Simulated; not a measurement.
# H_F (0) in a 54-atom cell of KF (Fm-3m)

Aim: the structure, spin and electronic states of H_F in KF (Fm-3m) with charge 0. The model is a cell of 54 host atoms with 1 F taken out and 1 H put in.

Method: plane-wave PAW DFT, PBEsol and HSE06; relaxation and single points of a defect supercell.

Report form: the programs' logs are mostly left out.

**1. The structure**

The cell holds 54 atoms: 27 K, 26 F and 1 H. Cell: a = 11.262 Å, b = 11.262 Å, c = 11.262 Å, α = 60.0°, β = 60.0°, γ = 60.0°. It derives from KF (space group Fm-3m). Nearest the centre at fractional (0.500, 0.500, 0.500): H28 at 0.00 Å, K29 at 2.65 Å, K35 at 2.65 Å, K51 at 2.65 Å, K47 at 2.65 Å, K45 at 2.65 Å, K33 at 2.65 Å, F12 at 3.75 Å.

As a file:

```xyz
54
Lattice="0.0000 7.9632 7.9632 7.9632 0.0000 7.9632 7.9632 7.9632 0.0000" Properties=species:S:1:pos:R:3 pbc="T T T"
K     0.0000    0.0000    0.0000
F     2.6544    2.6544    2.6544
K     2.6544    2.6544    0.0000
F     5.3088    5.3088    2.6544
K     5.3088    5.3088    0.0000
F     7.9632    7.9632    2.6544
K     2.6544    0.0000    2.6544
F     5.3088    2.6544    5.3088
K     5.3088    2.6544    2.6544
F     7.9632    5.3088    5.3088
K     7.9632    5.3088    2.6544
F    10.6177    7.9632    5.3088
K     5.3088    0.0000    5.3088
F     7.9632    2.6544    7.9632
K     7.9632    2.6544    5.3088
F    10.6177    5.3088    7.9632
K    10.6177    5.3088    5.3088
F    13.2721    7.9632    7.9632
K     0.0000    2.6544    2.6544
F     2.6544    5.3088    5.3088
K     2.6544    5.3088    2.6544
F     5.3088    7.9632    5.3088
K     5.3088    7.9632    2.6544
F     7.9632   10.6177    5.3088
K     2.6544    2.6544    5.3088
F     5.3088    5.3088    7.9632
K     5.3088    5.3088    5.3088
H     7.9632    7.9632    7.9632
K     7.9632    7.9632    5.3088
F    10.6177   10.6177    7.9632
K     5.3088    2.6544    7.9632
F     7.9632    5.3088   10.6177
K     7.9632    5.3088    7.9632
F    10.6177    7.9632   10.6177
K    10.6177    7.9632    7.9632
F    13.2721   10.6177   10.6177
K     0.0000    5.3088    5.3088
F     2.6544    7.9632    7.9632
K     2.6544    7.9632    5.3088
F     5.3088   10.6177    7.9632
K     5.3088   10.6177    5.3088
F     7.9632   13.2721    7.9632
K     2.6544    5.3088    7.9632
F     5.3088    7.9632   10.6177
K     5.3088    7.9632    7.9632
F     7.9632   10.6177   10.6177
K     7.9632   10.6177    7.9632
F    10.6177   13.2721   10.6177
K     5.3088    5.3088   10.6177
F     7.9632    7.9632   13.2721
K     7.9632    7.9632   10.6177
F    10.6177   10.6177   13.2721
K    10.6177   10.6177   10.6177
F    13.2721   13.2721   13.2721
```

The host's dielectric constants go in as inputs: 2.02 for the electrons alone, 6.21 with the ions, from a response run on this crystal (DFPT, PBEsol) at that run's own cell.

The cell's shortest repeat is 11.3 Å.

**2. Geometry, PBEsol**

Random displacements of about 0.05 Å break the site symmetry at the start, so that the relaxation can reach a distorted minimum if there is one. Forces are taken at one point at (¼, ¼, ¼).

q0.relax/input.yaml

```yaml
crystal:
  lattice:
    - [0.0, 2.6544134, 2.6544134]
    - [2.6544134, 0.0, 2.6544134]
    - [2.6544134, 2.6544134, 0.0]
  atoms:
    - { symbol: K, position: [0.0, 0.0, 0.0] }
    - { symbol: F, position: [0.5, 0.5, 0.5] }
  supercell: [3, 3, 3]
  defects: [{ substitution: { at: 27, symbol: H } }]
basis:
  ecutwfc: 420
  xc_grid: 2
hamiltonian:
  xc: pbesol
  pseudopotentials: { kind: paw, paw: { folder: soft_1 }, xc_functional: pbe }
kpoints:
  mp_grid: { grid: [1, 1, 1], shift: [0.25, 0.25, 0.25] }
scf:
  occupations: { method: fixed }
  max_iter: 80
output:
  forces: true
  charged_corrections:
    epsilon: 2.02
    static_epsilon: 6.21
    defect_position: [0.5, 0.5, 0.5]
relax:
  f_tol: 0.02
  max_steps: 60
  random_displacement: { amplitude: 0.05, seed: 1191 }
checkpoint:
  write: "../q0.relax.run"
  compress: false
  write_wavefunctions: true
  write_every: 100000
```

On the command line:

```console
$ dft run input.yaml --threads 4 --pin off --max-ram 14131MiB --backend cpu --events-out ev --progress --plain --runs-dir out
```

The job ended after 47 s (4 threads of Arm Neoverse V1, shared host; peak memory 1.8 GiB; 3 min of CPU time).

The steps of the relaxation:

```
step  energy less that of the first step (eV)  largest force component (eV/Å)
   1                                   0.0000                          0.2589
   2                                  -0.0176                          0.3471
   3                                  -0.1998                          0.0140
   4                                  -0.1998                          0.0137
```

The atoms that moved most (Å, from the sites as typed, ahead of the random displacement, the mean shift of all atoms taken out):

```
atom      dx      dy      dz  length
 K29   0.001   0.000  -0.046   0.046
 K35   0.045  -0.002  -0.001   0.045
 K47   0.000   0.044  -0.003   0.044
 K51  -0.002   0.003   0.042   0.042
 K45  -0.041  -0.002   0.000   0.041
 K33   0.002  -0.038   0.002   0.038
 F42  -0.001   0.016   0.000   0.016
  F6   0.002   0.001  -0.014   0.015
```

The largest force component ends at 0.0137 eV/Å, within the tolerance of 0.02 eV/Å. The energy fell by 0.20 eV, counted from the randomly displaced start.

Neighbours of H28 at the end:

```
atom  distance (Å)
 K45         2.690
 K47         2.696
 K33         2.696
 K51         2.696
 K29         2.701
 K35         2.705
 F40         3.754
 F22         3.755
 F46         3.756
 F24         3.757
 F30         3.758
 F44         3.761
 F32         3.763
 F10         3.763
 F26         3.763
 F12         3.765
```

**3. Geometry, HSE06**

A change of functional changes the forces, most of all where a carrier localises, so the structure is relaxed again under HSE06.

The sampling is now the zone centre alone.

q0.hrelax/input.yaml

```yaml
crystal:
  checkpoint: "../q0.relax.run"
  host: checkpoint
basis:
  ecutwfc: 420
  xc_grid: 2
hamiltonian:
  xc: hse06
  pseudopotentials: { kind: paw, paw: { folder: soft_1 } }
kpoints:
  mp_grid: { grid: [1, 1, 1] }
scf:
  occupations: { method: fixed }
  max_iter: 80
output:
  forces: true
  charged_corrections:
    epsilon: 2.02
    static_epsilon: 6.21
    defect_position: [0.5, 0.5, 0.5]
relax:
  f_tol: 0.03
  max_steps: 40
  escape_saddle: false
checkpoint:
  read: "../q0.relax.run"
  write: "../q0.hrelax.run"
  compress: false
  write_wavefunctions: true
  write_every: 100000
```

Elapsed: 4.4 min, on 4 threads; peak memory 2 GiB.

Relaxation path:

```
step  energy less that of the first step (eV)  largest force component (eV/Å)
   1                                   0.0000                          0.0359
   2                                   0.0010                          0.0452
   3                                  -0.0013                          0.0018
```

Relaxation step 2 was tried and not accepted.

The atoms that moved most (Å):

```
atom      dx      dy      dz  length
 K29  -0.001   0.000   0.011   0.011
 K35  -0.009   0.001   0.001   0.010
 K47   0.000  -0.009   0.003   0.009
 K51   0.002  -0.003  -0.007   0.007
 F42   0.001  -0.007   0.000   0.007
 F26   0.005   0.002   0.002   0.006
  F6  -0.002  -0.001   0.005   0.006
 H28   0.005  -0.003   0.000   0.006
```

The largest force component ends at 0.0018 eV/Å, within the tolerance of 0.03 eV/Å. The energy fell by 0.00 eV.

Neighbours of H28 at the end:

```
atom  distance (Å)
 K45         2.689
 K47         2.690
 K33         2.690
 K51         2.690
 K29         2.690
 K35         2.690
 F40         3.759
 F22         3.759
 F30         3.759
 F24         3.760
 F46         3.760
 F44         3.760
 F10         3.760
 F32         3.760
 F12         3.760
 F26         3.760
```

**4. Levels and charges at this geometry**

The energy is taken again at one point at (¼, ¼, ¼), on the same structure. This run also reports how far each state near the gap is spread.

The sampling is now one point at (¼, ¼, ¼).

q0.hybq/input.yaml

```yaml
crystal:
  checkpoint: "../q0.hrelax.run"
  host: checkpoint
basis:
  ecutwfc: 420
  xc_grid: 2
hamiltonian:
  xc: hse06
  pseudopotentials: { kind: paw, paw: { folder: soft_1 } }
kpoints:
  mp_grid: { grid: [1, 1, 1], shift: [0.25, 0.25, 0.25] }
scf:
  occupations: { method: fixed }
  max_iter: 80
output:
  forces: true
  charged_corrections:
    epsilon: 2.02
    static_epsilon: 6.21
    defect_position: [0.5, 0.5, 0.5]
  eigenvalues: true
  eigenstates: { localisation: true }
  populations: true
checkpoint:
  read: "../q0.hrelax.run"
  write: "../q0.hybq.run"
  compress: false
  write_wavefunctions: false
  write_every: 100000
```

The job ended after 4.3 min (4 threads; peak memory 2.6 GiB).

Under HSE06 at one point at (¼, ¼, ¼) the largest force component on this structure is 0.00 eV/Å.

States next to the filling edge at the first k-point, on the run's own zero (eigenstates.tsv). The participation number counts the atoms that a state is spread over, of 54; bands count from 0.

```
spin  band  energy (eV)  occupation  participation  largest share on  share
both   207       -0.135        2.00           19.2               F54   0.08
both   208       -0.135        2.00           19.1               F54   0.08
both   209       -0.133        2.00           22.2                F8   0.06
both   210       -0.098        2.00           23.8               F54   0.06
both   211       -0.098        2.00           23.8               F54   0.06
both   212        3.001        2.00            1.4               H28   0.83
both   213        8.547        0.00           53.1                F4   0.02
both   214        9.738        0.00           48.7               H28   0.05
both   215       10.081        0.00           19.9               H28   0.15
both   216       10.081        0.00           19.9               H28   0.15
both   217       10.405        0.00           33.6               H28   0.09
```

Under HSE06 at one point at (¼, ¼, ¼), the highest filled state is spread over 1 of 54 atoms, and the lowest empty one, 5.55 eV above it, is spread over 53 of 54 atoms.

Valence electrons by atom (Löwdin), nearest atoms first, with the excess over far atoms of the same element, which can also hold differences between inequivalent host sites (the log counts sites from 0):

```
atom  distance from the centre (Å)  electrons  excess
 H28                          0.00      1.620       -
 K35                          2.69      8.160   0.033
 K29                          2.69      8.160   0.033
 K33                          2.69      8.160   0.033
 K47                          2.69      8.160   0.033
 K45                          2.69      8.160   0.033
 K51                          2.69      8.160   0.033
 F12                          3.76      7.805   0.000
```

**5. A variation**

The same structure is run with another model, to see what that does to the forces and levels; the change is named below.

q0.relax.try0/input.yaml

```yaml
crystal:
  lattice:
    - [0.0, 7.9632402, 7.9632402]
    - [7.9632402, 0.0, 7.9632402]
    - [7.9632402, 7.9632402, 0.0]
  atoms:
    - { symbol: K, position: [0.000307, -0.000404, 1.4e-05] }
    - { symbol: F, position: [0.167047, 0.166934, 0.166114] }
[... 9 atom lines left out ...]
    - { symbol: F, position: [0.166312, 0.50005, 0.83368] }
[... 3 atom lines left out ...]
    - { symbol: F, position: [0.166661, 0.834014, 0.499552] }
[... 5 atom lines left out ...]
    - { symbol: F, position: [0.500296, 0.166253, 0.49961] }
[... 1 atom line left out ...]
    - { symbol: F, position: [0.50033, 0.166082, 0.833423] }
[... 3 atom lines left out ...]
    - { symbol: H, position: [0.500846, 0.499441, 0.499596] }
    - { symbol: K, position: [0.330691, 0.330453, 0.669398] }
    - { symbol: F, position: [0.500113, 0.499996, 0.833357] }
[... 2 atom lines left out ...]
    - { symbol: K, position: [0.331247, 0.669247, 0.330672] }
[... 1 atom line left out ...]
    - { symbol: K, position: [0.330698, 0.669501, 0.669165] }
[... 9 atom lines left out ...]
    - { symbol: K, position: [0.669416, 0.330867, 0.330414] }
[... 1 atom line left out ...]
    - { symbol: K, position: [0.669588, 0.330361, 0.66936] }
[... 3 atom lines left out ...]
    - { symbol: K, position: [0.669923, 0.668966, 0.330543] }
[... 2 atom lines left out ...]
    - { symbol: F, position: [0.833587, 0.833257, 0.833174] }
  host:
    repeats: [3, 3, 3]
    atoms:
      - { symbol: K, position: [0.0, 0.0, 0.0] }
      - { symbol: F, position: [0.5, 0.5, 0.5] }
basis:
  ecutwfc: 420
  xc_grid: 2
hamiltonian:
  xc: pbesol
  dispersion: d3bj
  pseudopotentials: { kind: paw, paw: { folder: soft_1 }, xc_functional: pbe }
kpoints:
  mp_grid: { grid: [1, 1, 1], shift: [0.25, 0.25, 0.25] }
scf:
  occupations: { method: fermi_dirac, width: 0.001 }
  max_iter: 80
output:
  forces: true
  charged_corrections:
    epsilon: 2.02
    static_epsilon: 6.21
    defect_position: [0.5, 0.5, 0.5]
  eigenvalues: true
```

Elapsed: 21 s, on 4 threads; peak memory 1.7 GiB; 78 s of CPU time.

The change under test: hamiltonian.dispersion = "d3bj", scf.occupations.method = "fermi_dirac" (was "fixed") and scf.occupations.width = 0.001. Keys that steer the run, such as step limits, occupations and the start, can differ too, as the input shows.

With another functional, other potentials or another cell content the total energies don't compare. The largest force component is 0.014 eV/Å, against 0.014 at the end of the first run.

From the caveats of place-levels on the HSE06 run of this state at one point at (¼, ¼, ¼), each cut to its opening words:

- charge 0: its alignment with the host at atomic sites is doubtful: the cell is too small to show whether the defect's potential has decayed: take a larger one

**6. Summary of results**

- charge: 0
- total moment: none, the run has no spin polarisation
- energy gained in the first finished relaxation of this state as set up: 0.20 eV, from the randomly displaced start
- largest displacement from the ideal sites (HSE06): 0.04 Å, counted against the far atoms
- neighbours of H28 (HSE06): K 2.69, K 2.69, K 2.69, K 2.69, K 2.69, K 2.69 Å
- move of H28 off its site: 0.00 Å
- highest filled state at the first k-point: spread over 1 of 54 atoms
- lowest empty state at the first k-point: 5.55 eV above it, spread over 53 of 54 atoms

In words: At charge 0 the cell relaxes by 0.20 eV from its start (a figure that depends in part on that start) in its first finished relaxation; after the last one (HSE06) atoms stand up to 0.04 Å from the ideal sites; at the first k-point the highest filled state is spread over 1 of 54 atoms and the lowest empty one lies 5.55 eV above it. place-levels (HSE06) holds charge 0 at 0 μB, and puts (+1/0) at 2.71 eV and (0/−1) at 8.35 eV (with band filling) above the valence top, with a gap of 8.29 eV. The energy fell by 0.200 eV from the randomly displaced start; against the sites as typed, K29 ends farthest off, by 0.05 Å, once the mean shift is taken out. Under HSE06, from the first step to the last the energy fell by 0.001 eV, and the largest move was 0.011 Å (K29). Limits: one k-point off the zone centre stands for the whole zone.

[Logs are printed without paths, hosts, clocks, repeated set-up lines and the standing remarks that a program may print on its own settings, such as how far it seeks lower states.]

[Hosts, paths, dates, database ids (printed as entryN), source tags and the programs' standing remarks are cut or masked in the printed files.]

[A defect's name tells the site on which it was built; relaxed atoms can leave that site.]

[For some hosts the program warned that the k-mesh of the response run may be too coarse for force constants and the static dielectric constant; such warnings are not shown here.]
